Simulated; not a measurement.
In doubt: one-shot GW on d or f shells is unsure, so the values of those runs are not to be relied on.

A series of runs on Si3NiP4 (I-42m).

```
Si Ni P
1.0
    -2.57990    2.57990    5.17500
     2.57990   -2.57990    5.17500
     2.57990    2.57990   -5.17500
Si Ni P
3 1 4
Direct
  0.50000 0.50000 0.00000
  0.25000 0.75000 0.50000
  0.75000 0.25000 0.50000
  0.00000 0.00000 0.00000
  0.63860 0.12420 0.00000
  0.87580 0.87580 0.51440
  0.12420 0.63860 0.00000
  0.36140 0.36140 0.48560
```

The cell and positions come from the Crystallography Open Database and are kept as given unless a step says otherwise. PAW set soft_2, made with PBE.

Gaps on one mesh (4×4×4 mesh, 574 empty bands, screening to 150 eV) as the start is changed. Program: an electronic-structure code.

| run | U (eV) | start gap (eV) | G0W0 gap (eV) |
| --- | --- | --- | --- |
| LDA | 0 | 0.294 | 0.473 |
| LDA+U(Ni-d,4) | 4 | 0.397 | 0.418 |
| LDA+U(Ni-d,8) | 8 | 0.496 | 0.454 |

**Question.** Fit the last column against U by a straight line and predict the withheld run, LDA+U(Ni-d,2) (U = 2). How good is the prediction?

Least squares: the means are x = 4 and y = 0.448 eV; Σ(x − x̄)(y − ȳ) = -0.0748 and Σ(x − x̄)² = 32, so the slope is -0.002338.

G0W0: 0.458 −0.00234 x eV, with an r.m.s. residual of 0.022 eV. It predicts 0.453 eV; the run gave 0.434 eV, a miss of −0.019 eV, 34 % of the range of the series. The form is too simple for this series.

With all rows in place the slope between neighbours lies between -0.01945 and +0.009112, so the series is no line and its intercept is not to be trusted.

The slopes are 0.025 (start) and -0.002 (G0W0) eV per unit.

Limits: not at the basis limit; no spin polarisation; d states lean on the start; coarse k mesh.

Wall times in the study that this comes from, which may hold more runs than are used here (G0W0, Si3NiP4, 8 atoms, k-mesh 4×4×4, cutoff 420 eV, 574 empty bands, screening cutoff 150 eV, contour deformation), all on 1 × NVIDIA H100 80GB HBM3 (shared by up to 6 runs) with 3 threads of AMD EPYC 7R13 (Zen 3), shared host:

| level | runs | wall time |
| --- | --- | --- |
| LDA | 1 | 58 s |
| LDA+U | 3 | 47 to 89 s each |

[Paths, hosts, dates, memory and timing lines, banners, echoed tables and standing remarks are left out of the program output.]

[Logs are printed without paths, hosts, clocks, repeated set-up lines and the standing remarks that a program may print on its own settings, such as how far it seeks lower states.]

[Runs of the session that timed out or met a known fault of the program may be left out.]

[Cells called generated may have been cut or substituted from an entry of the Crystallography Open Database or the Materials Project.]

[Hosts, paths, dates, database ids (printed as entryN), source tags and the programs' standing remarks are cut or masked in the printed files.]
